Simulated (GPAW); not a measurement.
Two runs for the N K edge of atom 1 in Li2HN (R3m). Run A: GPAW, LDA, full core hole (charged cell), 32-atom cell with 7.2 Å between holes, 3×3×3 k points, dipole transitions, Gaussian full width 0.9 eV up to 4 eV, rising linearly to 3.5 eV at 25 eV. Run B differs in one choice.

Energy from the lowest empty level; intensity scaled to a mean of 1 over the first 20 eV:

```
E (eV)     A     B
 -2.00  0.00  0.00
 -1.25  0.00  0.00
 -0.50  0.04  0.02
  0.25  0.97  0.49
  1.00  1.61  1.58
  1.75  0.80  0.72
  2.50  1.38  1.17
  3.25  0.87  1.03
  4.00  1.31  0.80
  4.75  2.12  1.95
  5.50  1.24  1.59
  6.25  1.47  1.31
  7.00  1.64  1.75
  7.75  1.23  1.46
  8.50  0.85  1.15
  9.25  0.57  0.84
 10.00  0.41  0.55
 10.75  0.32  0.36
 11.50  0.43  0.35
 12.25  0.64  0.53
 13.00  0.84  0.72
 13.75  1.04  0.89
 14.50  1.20  1.07
 15.25  1.20  1.18
 16.00  1.08  1.17
 16.75  0.93  1.06
 17.50  0.80  0.93
 18.25  0.68  0.80
 19.00  0.58  0.69
 19.75  0.55  0.61
 20.50  0.54  0.58
 21.25  0.52  0.57
 22.00  0.50  0.55
 22.75  0.48  0.52
 23.50  0.46  0.50
 24.25  0.46  0.48
 25.00  0.46  0.48
 25.75  0.46  0.48
 26.50  0.45  0.47
 27.25  0.44  0.46
 28.00  0.44  0.45
 28.75  0.44  0.44
 29.50  0.45  0.45
 30.25  0.47  0.45
 31.00  0.49  0.47
 31.75  0.52  0.49
```

Question: What was changed?
a) the plane-wave cutoff
b) the volume of the cell
c) the size of the supercell
d) the k mesh of the field

(a): run B changes the cutoff (eV) to 300. The scaled spectrum changes by 20 % r.m.s. A shift of +0.2 eV leaves 11 %. The highest intensity below 16 eV goes from 4.6 eV (2.19) to 4.9 eV (2.04). Other settings could leave a like mark; this is the one that was changed.

Run times and hardware (GPAW, LDA, Li2HN), all on 4 MPI ranks of Arm Neoverse V2, shared host:

| run | atoms | k-mesh | cutoff | spectrum's k-mesh | empty bands | core hole | wall time |
| --- | --- | --- | --- | --- | --- | --- | --- |
| SCF | 4 | 8×8×8 | 500 eV | – | – | – | 5.4 s |
| core-level spectrum | 32 | 3×3×3 | 500 eV | 3×3×3 | 165 | FCH | 2.3 min |
| core-level spectrum | 32 | 3×3×3 | 300 eV | 3×3×3 | 165 | FCH | 75 s |

[Banner, clock and machine lines of the logs are left out without a mark of their own.]

[Logs are printed without paths, hosts, clocks, repeated set-up lines and the standing remarks that a program may print on its own settings, such as how far it seeks lower states.]

[Hosts, paths, dates, database ids (printed as entryN), source tags and the programs' standing remarks are cut or masked in the printed files.]

[Lists of maxima count a maximum above −3 eV only where it reaches 4 % of the highest in the window and stands out from its surroundings by 2 % of it (1.5 % where it reaches 55 %); shoulders and weaker maxima are passed over, and of the rest the first, up to two pre-edge ones and the few strongest are named.]
